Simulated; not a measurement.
**H_i (bond centre, by O) in BaTiO3 (R3m), charge 0**

Wanted: the geometry of H_i (bond centre, by O) at charge 0 in BaTiO3 (R3m), and the states that it brings. We take a cell of 40 host atoms with 1 H put in.

Program: an electronic-structure code. Level of theory: plane-wave PAW DFT, LDA; relaxation and single points of a defect supercell. Results are calculated unless marked as measured.

### Step 1. Set-up

The cell holds 41 atoms: 8 Ba, 8 Ti, 24 O and 1 H. Cell: a = 7.891 Å, b = 7.891 Å, c = 7.891 Å, α = 89.9°, β = 89.9°, γ = 89.9°. It derives from BaTiO3 (space group R3m). Nearest the centre at fractional (0.751, 0.751, 0.373): H41 at 0.00 Å, Ti32 at 0.94 Å, O34 at 0.94 Å, O35 at 2.16 Å, O33 at 2.16 Å, O23 at 2.27 Å, O15 at 2.27 Å, Ba6 at 2.95 Å.

Coordinates:

```xyz
41
Lattice="5.5763 3.2195 4.5610 -5.5763 3.2195 4.5610 0.0000 -6.4389 4.5610" Properties=species:S:1:pos:R:3 pbc="T T T"
Ba    0.0000    0.0000   -0.0072
Ti    0.0000    0.0000    3.4724
O    -1.3826    0.7982    4.4803
O     0.0000   -1.5964    4.4803
O     1.3826    0.7982    4.4803
Ba    0.0000   -3.2195    2.2733
Ti    0.0000   -3.2195    5.7529
O    -1.3826   -2.4212    6.7608
O     0.0000   -4.8159    6.7608
O     1.3826   -2.4212    6.7608
Ba   -2.7881    1.6097    2.2733
Ti   -2.7881    1.6097    5.7529
O    -4.1707    2.4080    6.7608
O    -2.7881    0.0133    6.7608
O    -1.4056    2.4080    6.7608
Ba   -2.7881   -1.6097    4.5538
Ti   -2.7881   -1.6097    8.0334
O    -4.1707   -0.8115    9.0413
O    -2.7881   -3.2062    9.0413
O    -1.4056   -0.8115    9.0413
Ba    2.7881    1.6097    2.2733
Ti    2.7881    1.6097    5.7529
O     1.4056    2.4080    6.7608
O     2.7881    0.0133    6.7608
O     4.1707    2.4080    6.7608
Ba    2.7881   -1.6097    4.5538
Ti    2.7881   -1.6097    8.0334
O     1.4056   -0.8115    9.0413
O     2.7881   -3.2062    9.0413
O     4.1707   -0.8115    9.0413
Ba    0.0000    3.2195    4.5538
Ti    0.0000    3.2195    8.0334
O    -1.3826    4.0177    9.0413
O     0.0000    1.6230    9.0413
O     1.3826    4.0177    9.0413
Ba    0.0000    0.0000    6.8343
Ti    0.0000    0.0000   10.3139
O    -1.3826    0.7982   11.3218
O     0.0000   -1.5964   11.3218
O     1.3826    0.7982   11.3218
H     0.0000    2.4295    8.5492
```

Known beforehand: the electronic dielectric constant, (6.34, 6.34, 6.04), and the static one, (86.50, 86.50, 48.10), computed on the host (DFPT, PBEsol, on the LDA cell), and a cell off the functional's own equilibrium shifts the ionic part.

The cell's shortest repeat is 7.9 Å.

The total moment is held at 1 μB.

### Step 2. Geometry, LDA

Each atom starts 0.03 Å or so off its site in a random direction: a symmetric start keeps its symmetry, and would miss off-centre moves and Jahn–Teller distortions. Forces are taken at one point at (¼, ¼, ¼). The electron count is odd, so at least one spin is unpaired; this run locks the moment at 1 μB.

q0_M1.relax/input.yaml

```yaml
crystal:
  lattice:
    - [2.78814502, 1.60973626, 2.28049556]
    - [-2.78814502, 1.60973626, 2.28049556]
    - [0.0, -3.21947257, 2.28049553]
  atoms:
    - { symbol: Ba, position: [-0.00105269, -0.00105269, -0.00105269] }
    - { symbol: Ti, position: [0.50755083, 0.50755083, 0.50755083] }
    - { symbol: O, position: [0.48957682, 0.98544922, 0.48957682] }
    - { symbol: O, position: [0.48957682, 0.48957682, 0.98544922] }
    - { symbol: O, position: [0.98544922, 0.48957682, 0.48957682] }
  supercell: [2, 2, 2]
  defects:
    - { interstitial: { symbol: H, position: [0.750572, 0.750572, 0.373264] } }
basis:
  ecutwfc: 420
  xc_grid: 2
hamiltonian:
  xc: lda
  pseudopotentials: { kind: paw, paw: { folder: soft_1 }, xc_functional: pbe }
kpoints:
  mp_grid: { grid: [1, 1, 1], shift: [0.25, 0.25, 0.25] }
magnetization:
  spin_polarized: true
  initial_magnetization: 1
  spin_locking: { lock_magnetization: hard }
scf:
  occupations: { method: fixed }
  max_iter: 100
output:
  forces: true
  charged_corrections: { epsilon: [6.34, 6.34, 6.04], static_epsilon: [86.5, 86.5, 48.1] }
relax:
  f_tol: 0.02
  max_steps: 80
  random_displacement: { amplitude: 0.03, seed: 684 }
checkpoint:
  write: "../q0_M1.relax.run"
  compress: false
  write_wavefunctions: true
  write_every: 100000
```

Started as:

```sh
$ dft run input.yaml --threads 4 --pin off --max-ram 15073MiB --backend cpu --events-out ev --progress --plain --runs-dir out
```

Numbers of over 12 decimals in the logs are rounded to 6 here.

Log:

```text
[... repeated set-up lines and file paths are left out, and long positions are rounded to six places ...]
Engine: dft, aarch64-unknown-linux-gnu
Pseudopotentials: kind: paw
Pseudopotential: Ba, paw, valence charge 10, recommended cutoff 420 eV (normal), soft_1/Ba.paw
Pseudopotential: Ti, paw, valence charge 12, recommended cutoff 420 eV (normal), soft_1/Ti.paw
Pseudopotential: O, paw, valence charge 6, recommended cutoff 420 eV (normal), soft_1/O.paw
Pseudopotential: H, paw, valence charge 1, recommended cutoff 420 eV (normal), soft_1/H.paw
Functional definition: SPW92
  exchange = slater_x
  correlation = pw_c
Crystal: 41 atoms, lattice volume = 491.293 Å³
Basis set: ecut = 420 eV, 9651 PW (Γ), exchange–correlation on 108×108×108 points (8 copies of the dense FFT grid, shifted against one another)
Bands: 202, of which v1, the nominal top of the filled ones, is band 161 counted from 1 (160 counted from 0)
Symmetry: 1 space group operations
k-points: 1
Non-local potential: Ba, projectors of the file, l = 0: 3, l = 1: 2, l = 2: 2, l = 3: 2
Non-local potential: Ti, projectors of the file, l = 0: 3, l = 1: 2, l = 2: 3, l = 3: 1
Non-local potential: O, projectors of the file, l = 0: 2, l = 1: 2, l = 2: 1
Non-local potential: H, projectors of the file, l = 0: 2, l = 1: 1
PAW form: soft (Blöchl's): semilocal exchange-correlation on the pseudo side does not see the compensation charge
PAW frozen core: Ba, regenerated for the run's functional, and the local potential with it (the file was generated under x = pbe(κ = 0.804, μ = 0.219515), c = pbe(β = 0.066725))
PAW frozen core: Ti, regenerated for the run's functional, and the local potential with it (the file was generated under x = pbe(κ = 0.804, μ = 0.219515), c = pbe(β = 0.066725))
PAW frozen core: O, regenerated for the run's functional, and the local potential with it (the file was generated under x = pbe(κ = 0.804, μ = 0.219515), c = pbe(β = 0.066725))
PAW one-centre angular grid: Ba, 194 points (default); XC on 64 Gauss nodes
PAW one-centre angular grid: Ti, 590 points (default); XC on 64 Gauss nodes
PAW one-centre angular grid: O, 110 points (default); XC on 64 Gauss nodes
PAW one-centre angular grid: H, 110 points (default); XC on 64 Gauss nodes
Initial density: superposition of atomic densities (chi_scale 0.1, normalization cell, long waves kept (reshape's long-wave potential 0.02 eV rms))
Starting moments: Σ|m| = 1 μB on 41 of 41 sites
Initial wavefunctions: pseudopotential atomic-orbital guess
Functional: x = slater, c = lda
SCF iter   1: F=—  HF=-79244.866306 eV  |F-HF|=—  |Δ(HF+E_count)|=         —  Δρ=3.53e-2 (↑3.53e-2 ↓2.93e-2)  dr2=1.97e1  dr2_m=3.60e-1  M=1.000 μB ∫|m|=1.045 μB  β_m=0.30  ethr=3.10e-3  ⟨swp⟩=5.0  Hψ=1256  notcnv=0  defer=70
preconditioner: auto → Resta (q_TF=auto, 2.541 Å⁻¹)  ε∞=5.9  [insulator: Δε(μ)=0.003 eV  Ē_g=11.700 eV  n_scr=146 (ndim 8)  ℏωp=26.0 eV  f_vac=0.000  ε∞_Penn≈5.9]
spin=Collinear: Resta preconditioning applied to the charge; magnetization (m = ρ↑ − ρ↓) channel mixes plain (no charge-response kernel on spin).
SCF iter   2: F=—  HF=-79242.399901 eV  |F-HF|=—  |Δ(HF+E_count)|=    2.47e0  Δρ=1.90e-2 (↑1.90e-2 ↓1.84e-2)  dr2=7.18e0  dr2_m=9.56e-2  M=1.000 μB ∫|m|=1.028 μB  β_m=0.39  ethr=3.10e-3  ⟨swp⟩=3.0  Hψ=695  notcnv=0  defer=72
SCF iter   3: F=—  HF=-79241.514590 eV  |F-HF|=—  |Δ(HF+E_count)|=   8.85e-1  Δρ=1.41e-2 (↑1.41e-2 ↓1.11e-2)  dr2=3.23e0  dr2_m=1.08e-1  M=1.000 μB ∫|m|=1.055 μB  β_m=0.54  ethr=2.24e-3  ⟨swp⟩=3.0  Hψ=555  notcnv=0  defer=76
SCF iter   4: F=—  HF=-79241.094264 eV  |F-HF|=—  |Δ(HF+E_count)|=   4.20e-1  Δρ=1.19e-2 (↑1.19e-2 ↓4.78e-3)  dr2=1.40e0  dr2_m=1.08e-1  M=1.000 μB ∫|m|=1.115 μB  β_m=0.47  ethr=1.01e-3  ⟨swp⟩=3.0  Hψ=591  notcnv=0  defer=74
SCF iter   5: F=—  HF=-79240.881659 eV  |F-HF|=—  |Δ(HF+E_count)|=   2.13e-1  Δρ=7.23e-3 (↑7.23e-3 ↓2.27e-3)  dr2=3.19e-1  dr2_m=5.43e-2  M=1.000 μB ∫|m|=1.123 μB  β_m=0.69  ethr=4.37e-4  ⟨swp⟩=2.5  Hψ=468  notcnv=0  defer=75
SCF iter   6: F=—  HF=-79240.892723 eV  |F-HF|=—  |Δ(HF+E_count)|=   1.11e-2  Δρ=9.10e-3 (↑9.10e-3 ↓2.24e-3)  dr2=4.88e-1  dr2_m=8.96e-2  M=1.000 μB ∫|m|=1.145 μB  β_m=0.53  ethr=9.93e-5  ⟨swp⟩=3.0  Hψ=665  notcnv=0  defer=79
SCF iter   7: F=—  HF=-79240.863690 eV  |F-HF|=—  |Δ(HF+E_count)|=   2.90e-2  Δρ=7.99e-3 (↑7.99e-3 ↓9.73e-4)  dr2=2.97e-1  dr2_m=7.22e-2  M=1.000 μB ∫|m|=1.141 μB  β_m=0.54  ethr=9.93e-5  ⟨swp⟩=3.0  Hψ=340  notcnv=0  defer=79
SCF iter   8: F=—  HF=-79240.852036 eV  |F-HF|=—  |Δ(HF+E_count)|=   1.17e-2  Δρ=5.97e-3 (↑5.97e-3 ↓3.89e-4)  dr2=1.80e-1  dr2_m=4.00e-2  M=1.000 μB ∫|m|=1.125 μB  β_m=0.77  ethr=9.25e-5  ⟨swp⟩=2.0  Hψ=386  notcnv=0  defer=79
SCF iter   9: F=—  HF=-79240.861242 eV  |F-HF|=—  |Δ(HF+E_count)|=   9.21e-3  Δρ=7.33e-3 (↑7.33e-3 ↓6.92e-4)  dr2=2.67e-1  dr2_m=5.90e-2  M=1.000 μB ∫|m|=1.147 μB  β_m=0.53  ethr=5.61e-5  ⟨swp⟩=3.0  Hψ=500  notcnv=0  defer=79
SCF iter  10: F=—  HF=-79240.856916 eV  |F-HF|=—  |Δ(HF+E_count)|=   4.33e-3  Δρ=6.82e-3 (↑6.82e-3 ↓2.89e-4)  dr2=2.30e-1  dr2_m=5.19e-2  M=1.000 μB ∫|m|=1.147 μB  β_m=0.77  ethr=5.61e-5  ⟨swp⟩=2.0  Hψ=337  notcnv=0  defer=79
SCF iter  11: F=—  HF=-79240.850047 eV  |F-HF|=—  |Δ(HF+E_count)|=   6.87e-3  Δρ=4.37e-3 (↑4.37e-3 ↓1.23e-4)  dr2=1.02e-1  dr2_m=2.15e-2  M=1.000 μB ∫|m|=1.121 μB  β_m=0.77  ethr=5.61e-5  ⟨swp⟩=2.0  Hψ=336  notcnv=0  defer=78
SCF iter  12: F=—  HF=-79240.850578 eV  |F-HF|=—  |Δ(HF+E_count)|=   5.30e-4  Δρ=5.62e-3 (↑5.62e-3 ↓1.71e-4)  dr2=1.62e-1  dr2_m=3.53e-2  M=1.000 μB ∫|m|=1.125 μB  β_m=0.49  ethr=3.16e-5  ⟨swp⟩=1.5  Hψ=333  notcnv=0  defer=79
SCF iter  13: F=—  HF=-79240.849347 eV  |F-HF|=—  |Δ(HF+E_count)|=   1.23e-3  Δρ=2.07e-3 (↑2.07e-3 ↓5.89e-5)  dr2=8.68e-3  dr2_m=4.82e-3  M=1.000 μB ∫|m|=1.092 μB  β_m=0.39  ethr=3.16e-5  ⟨swp⟩=1.0  Hψ=332  notcnv=0  defer=72
SCF iter  14: F=—  HF=-79240.850779 eV  |F-HF|=—  |Δ(HF+E_count)|=   1.43e-3  Δρ=4.28e-3 (↑4.28e-3 ↓3.97e-5)  dr2=9.48e-2  dr2_m=2.07e-2  M=1.000 μB ∫|m|=1.120 μB  β_m=0.39  ethr=2.70e-6  ⟨swp⟩=1.0  Hψ=404  notcnv=0  defer=74
SCF iter  15: F=—  HF=-79240.850326 eV  |F-HF|=—  |Δ(HF+E_count)|=   4.53e-4  Δρ=2.71e-3 (↑2.71e-3 ↓4.65e-5)  dr2=3.66e-2  dr2_m=8.24e-3  M=1.000 μB ∫|m|=1.102 μB  β_m=0.44  ethr=2.70e-6  ⟨swp⟩=2.0  Hψ=336  notcnv=0  defer=74
SCF iter  16: F=—  HF=-79240.850132 eV  |F-HF|=—  |Δ(HF+E_count)|=   1.94e-4  Δρ=1.12e-3 (↑1.12e-3 ↓2.17e-5)  dr2=2.94e-3  dr2_m=1.43e-3  M=1.000 μB ∫|m|=1.092 μB  β_m=0.10  ethr=2.70e-6  ⟨swp⟩=2.0  Hψ=335  notcnv=0  defer=73
[...]
relax step  11: F+E_penalty+E_count = -79251.57687503 eV  Δ(F+E_penalty+E_count) = -2.346e-1 eV  max|allowed force component| = 2.671e-1 eV/Å  Δτ_max = 0.2000 Å  (8 SCF iters, dr2 threshold 1.00e-4 eV, accepted)
relax step  12: F+E_penalty+E_count = -79251.34058652 eV  Δ(F+E_penalty+E_count) = +2.363e-1 eV  max|allowed force component| = 2.293e0 eV/Å  Δτ_max = 0.2000 Å  (11 SCF iters, dr2 threshold 4.46e-6 eV, rejected (line search))
relax step  13: F+E_penalty+E_count = -79251.58581800 eV  Δ(F+E_penalty+E_count) = -8.943e-3 eV  max|allowed force component| = 3.774e-1 eV/Å  Δτ_max = 0.0981 Å  (13 SCF iters, accepted)
relax step  14: F+E_penalty+E_count = -79251.60367208 eV  Δ(F+E_penalty+E_count) = -1.785e-2 eV  max|allowed force component| = 2.113e-1 eV/Å  Δτ_max = 0.0762 Å  (11 SCF iters, dr2 threshold 8.90e-6 eV, accepted)
relax step  15: F+E_penalty+E_count = -79251.53393222 eV  Δ(F+E_penalty+E_count) = +6.974e-2 eV  max|allowed force component| = 4.656e-1 eV/Å  Δτ_max = 0.1019 Å  (10 SCF iters, dr2 threshold 1.40e-5 eV, rejected (line search))
relax step  16: F+E_penalty+E_count = -79251.60884745 eV  Δ(F+E_penalty+E_count) = -5.175e-3 eV  max|allowed force component| = 6.858e-2 eV/Å  Δτ_max = 0.0510 Å  (13 SCF iters, accepted)
relax step  17: F+E_penalty+E_count = -79251.61142514 eV  Δ(F+E_penalty+E_count) = -2.578e-3 eV  max|allowed force component| = 2.717e-2 eV/Å  Δτ_max = 0.0344 Å  (10 SCF iters, dr2 threshold 4.95e-7 eV, accepted)
SCF iter   1: F=—  HF=-79251.610869 eV  |F-HF|=—  |Δ(HF+E_count)|=         —  Δρ=1.42e-4 (↑1.38e-4 ↓1.42e-4)  dr2=2.75e-4  dr2_m=3.80e-6  M=1.000 μB ∫|m|=1.158 μB  β_m=0.30  ethr=4.79e-6  ⟨swp⟩=4.0  Hψ=793  notcnv=0  defer=79
SCF iter   2: F=—  HF=-79251.610784 eV  |F-HF|=—  |Δ(HF+E_count)|=   8.53e-5  Δρ=9.99e-5 (↑9.99e-5 ↓9.94e-5)  dr2=1.36e-4  dr2_m=2.79e-6  M=1.000 μB ∫|m|=1.158 μB  β_m=0.61  ethr=8.55e-8  ⟨swp⟩=2.0  Hψ=566  notcnv=0  defer=72
SCF iter   3: F=—  HF=-79251.610762 eV  |F-HF|=—  |Δ(HF+E_count)|=   2.20e-5  Δρ=2.11e-4 (↑2.11e-4 ↓3.92e-5)  dr2=6.00e-4  dr2_m=4.01e-5  M=1.000 μB ∫|m|=1.158 μB  β_m=0.42  ethr=4.23e-8  ⟨swp⟩=2.0  Hψ=594  notcnv=0  defer=72  recentre
SCF iter   4: F=—  HF=-79251.610780 eV  |F-HF|=—  |Δ(HF+E_count)|=   1.87e-5  Δρ=3.52e-5 (↑3.52e-5 ↓1.43e-5)  dr2=1.64e-5  dr2_m=1.04e-6  M=1.000 μB ∫|m|=1.158 μB  β_m=0.41  ethr=4.23e-8  ⟨swp⟩=2.0  Hψ=469  notcnv=0  defer=72
SCF iter   5: F=—  HF=-79251.611593 eV  |F-HF|=—  |Δ(HF+E_count)|=   8.12e-4  Δρ=8.18e-6 (↑8.10e-6 ↓8.18e-6)  dr2=7.22e-7  dr2_m=4.91e-9  M=1.000 μB ∫|m|=1.158 μB  β_m=0.60  ethr=5.10e-9  ⟨swp⟩=2.0  Hψ=406  notcnv=0  defer=72
SCF iter   6: F=—  HF=-79251.611593 eV  |F-HF|=—  |Δ(HF+E_count)|=   1.14e-7  Δρ=3.36e-6 (↑3.36e-6 ↓2.94e-6)  dr2=1.86e-7  dr2_m=2.02e-9  M=1.000 μB ∫|m|=1.158 μB  β_m=0.57  ethr=2.25e-10  ⟨swp⟩=2.0  Hψ=608  notcnv=0  defer=72
iter 7 did not close the SCF: its close was put off for a magnetic moment that had not settled (scf_convergence_deferred on its scf_iter line)
SCF iter   7: F=-79251.611592 eV  HF=-79251.611592 eV  |F-HF|=2.16e-8  |Δ(HF+E_count)|=   2.23e-8  Δρ=1.37e-6 (↑1.37e-6 ↓1.12e-6)  dr2=3.08e-8  dr2_m=5.72e-10  M=1.000 μB ∫|m|=1.158 μB  β_m=0.57  ethr=3.12e-11  ⟨swp⟩=4.0  Hψ=1124  notcnv=0
SCF iter   8: F=-79251.611592 eV  HF=-79251.611592 eV  |F-HF|=4.69e-9  |Δ(HF+E_count)|=   2.97e-9  Δρ=7.27e-7 (↑7.27e-7 ↓5.54e-7)  dr2=7.39e-9  dr2_m=2.45e-10  M=1.000 μB ∫|m|=1.158 μB  ethr=9.59e-12  ⟨swp⟩=1.5  Hψ=889  notcnv=0
SCF 18 converged in 8 iterations: F = -79251.611592 eV  dr2 = 7.39e-9
relax step  18: F+E_penalty+E_count = -79251.61159248 eV  Δ(F+E_penalty+E_count) = -1.673e-4 eV  max|allowed force component| = 5.703e-3 eV/Å  Δτ_max = 0.0036 Å  (8 SCF iters, accepted)
NSCF: frozen V_eff on 1 k-points
the band table was solved once a step of the walk had ended and its energy, with any forces and stress, was formed, with the checks that follow a solve (1806 applications of the Hamiltonian). They found nothing against the state; [...]
SCF converged after 8 iterations
Stability checked in part: among states of this total moment the steps that led to this state did not find it unstable. No probe was made; neither looks for a lower state of another moment (fixed_total_moment; see scf.lower_state_search)
Magnetization: 1.0000 μB (161.0000 up, 160.0000 down)
Absolute magnetization: 1.1586 μB (∫|ρ↑−ρ↓|, with the PAW one-centre terms)
Spin contamination: 0.0014 ħ² per cell (⟨S²⟩ above its minimum at these occupations)
Per-site moments (μB) at R_I (Å): [(0.00150703, 1.132717), (0.046584, 0.785255), (-0.00368059, 0.789567), [... 38 left out ...]
Free energy (F): -79251.611592 eV
Harris-Foulkes:  -79251.611592 eV  (|F-HF|=4.69e-9)
Internal energy: -79251.611592 eV  (E = F + TS)
E sigma→0 (E₀):  -79251.611592 eV
Fermi energy:    13.055915 (↑ 13.055915, ↓ 10.368360) eV
--- Per-component energies (eV) ---
  E_band       = -978.063986
  E_kinetic    = 7595.546998
  E_local      = -17067.634680  (includes V_loc(G=0)·N_el)
  E_nonlocal   = 2575.231057
  E_hartree    = 6565.926963
  E_xc         = -4229.654002
  E_vxc        = -4421.963798  (∫ρ·V_xc dr)
  E_paw        = -51795.255944  (= ΣΔE_a)
  E_vpaw       = -2791.114646  (= ΣTr[D̂ρ^β])
  E_aug_tail   = 0.017134  (compensation charges beyond the density's cutoff)
  E_ewald      = -22902.982998
  E_core_change = 7.193879  (= ΣΔE_core)
  E_smearing   = -0.000000  (= −TS)
  E_closure    = 0.000000  (closes the sum)
  Σ components = -79251.611592   (vs F -79251.611592, Δ=0.00e0)
--- Forces (eV/Å), atoms counted from 1 ---
  atom   1  Ba    -0.00071069     0.00255878    -0.00069826
  atom   2  Ti     0.00200792    -0.00087086    -0.00067294
  [... 3 atoms left out ...]
  atom   6  Ba     0.00082491    -0.00041371     0.00114327
  [... 8 atoms left out ...]
  atom  15  O      0.00064323     0.00120465    -0.00219842
  atom  16  Ba    -0.00287687     0.00140416     0.00074832
  [... 6 atoms left out ...]
  atom  23  O      0.00106152    -0.00118728     0.00057652
  [... 2 atoms left out ...]
  atom  26  Ba    -0.00267143    -0.00198473     0.00240146
  [... 5 atoms left out ...]
  atom  32  Ti     0.00498410    -0.00254545     0.00502481
  atom  33  O      0.00175032    -0.00140481     0.00022142
  atom  34  O     -0.00468232     0.00570372    -0.00073150
  atom  35  O     -0.00251350     0.00145247    -0.00352177
  [... 5 atoms left out ...]
  atom  41  H      0.00025904    -0.00017467    -0.00320098
  max |Σ_I F_I| component: 2.72e-5 eV/Å
--- Band table (eV) ---
  k-point 0 ↑: bands = ["-44.9696", "-44.9536", "-44.9459", "-44.9446", [... 194 left out ...] "17.7031", "17.7567", "17.8696", "18.0089"]
  k-point 0 ↓: bands = ["-44.9126", "-44.8920", "-44.8877", "-44.8871", [... 194 left out ...] "17.7072", "17.7587", "17.8849", "18.0344"]
--- Relaxed structure (18 steps of the walk, 16 accepted, 0 SCFs on fresh bases) ---
  F+E_penalty+E_count = -79251.61159248 eV   max|allowed force component| = 5.703e-3 eV/Å
  atoms:
    - { symbol: Ba, position: [-0.003445, 0.000589, -0.002867] }
    - { symbol: Ti, position: [0.250230, 0.251502, 0.246444] }
    [... 3 atoms left out ...]
    - { symbol: Ba, position: [0.001869, 0.012235, 0.499160] }
    [... 8 atoms left out ...]
    - { symbol: O, position: [0.492642, 0.745757, 0.243911] }
    - { symbol: Ba, position: [0.002468, 0.484990, 0.499126] }
    [... 6 atoms left out ...]
    - { symbol: O, position: [0.740114, 0.494084, 0.241000] }
    [... 2 atoms left out ...]
    - { symbol: Ba, position: [0.495104, -0.000457, 0.495957] }
    [... 5 atoms left out ...]
    - { symbol: Ti, position: [0.732393, 0.753605, 0.226710] }
    - { symbol: O, position: [0.739552, 0.993113, 0.240261] }
    - { symbol: O, position: [0.748763, 0.744667, 0.492389] }
    - { symbol: O, position: [0.986936, 0.745591, 0.261328] }
    [... 5 atoms left out ...]
    - { symbol: H, position: [0.867037, 0.748365, 0.446833] }
```

The job ended after 3.9 min (4 threads of Arm Neoverse V1, shared host; peak memory 1.3 GiB; 15 min of CPU time).

The steps of the relaxation:

| step | energy less that of the first step (eV) | largest force component (eV/Å) |
| --- | --- | --- |
| 1 | 0.0000 | 32.3728 |
| 2 | -4.9622 | 14.3519 |
| 3 | -7.3358 | 7.5739 |
| 4 | -8.5946 | 2.8457 |
| 5 | -8.7774 | 1.5872 |
| 6 | -8.9655 | 0.9657 |
| 7 | -9.2173 | 1.4276 |
| 8 | -9.6270 | 1.8873 |
| 9 | -10.1318 | 2.1368 |
| 10 | -10.4922 | 1.7133 |
| 11 | -10.7267 | 0.2671 |
| 12 | -10.4905 | 2.2928 |
| 13 | -10.7357 | 0.3774 |
| 14 | -10.7535 | 0.2113 |
| 15 | -10.6838 | 0.4656 |
| 16 | -10.7587 | 0.0686 |
| 17 | -10.7613 | 0.0272 |
| 18 | -10.7615 | 0.0057 |

Relaxation steps 12, 15 were tried and not accepted.

The atoms that moved most (Å, from the sites as typed, ahead of the random displacement, the mean shift of all atoms taken out):

| atom | dx | dy | dz | length |
| --- | --- | --- | --- | --- |
| H41 | 0.664 | -0.105 | 0.857 | 1.089 |
| Ti32 | -0.116 | 0.106 | -0.222 | 0.272 |
| O35 | -0.034 | -0.122 | 0.053 | 0.137 |
| Ba16 | 0.100 | -0.034 | -0.054 | 0.119 |
| Ti12 | -0.064 | -0.029 | -0.090 | 0.114 |
| Ba6 | -0.055 | 0.052 | 0.068 | 0.101 |
| Ti17 | -0.037 | 0.013 | -0.089 | 0.097 |
| Ba21 | -0.058 | 0.010 | -0.065 | 0.087 |

The largest force component ends at 0.0057 eV/Å, within the tolerance of 0.02 eV/Å. The energy fell by 10.76 eV, counted from the randomly displaced start.

Neighbours of H41 at the end:

| atom | distance (Å) |
| --- | --- |
| O34 | 1.000 |
| O35 | 1.742 |
| Ti32 | 2.037 |
| Ba16 | 2.372 |
| Ba6 | 2.376 |
| O40 | 2.524 |
| Ti37 | 2.593 |
| O33 | 2.719 |
| O23 | 2.772 |

[end of part 1 of 2]

[Logs are printed without paths, hosts, clocks, repeated set-up lines and the standing remarks that a program may print on its own settings, such as how far it seeks lower states.]

[Hosts, paths, dates, database ids (printed as entryN), source tags and the programs' standing remarks are cut or masked in the printed files.]

[A defect's name tells the site on which it was built; relaxed atoms can leave that site.]

[For some hosts the program warned that the k-mesh of the response run may be too coarse for force constants and the static dielectric constant; such warnings are not shown here.]
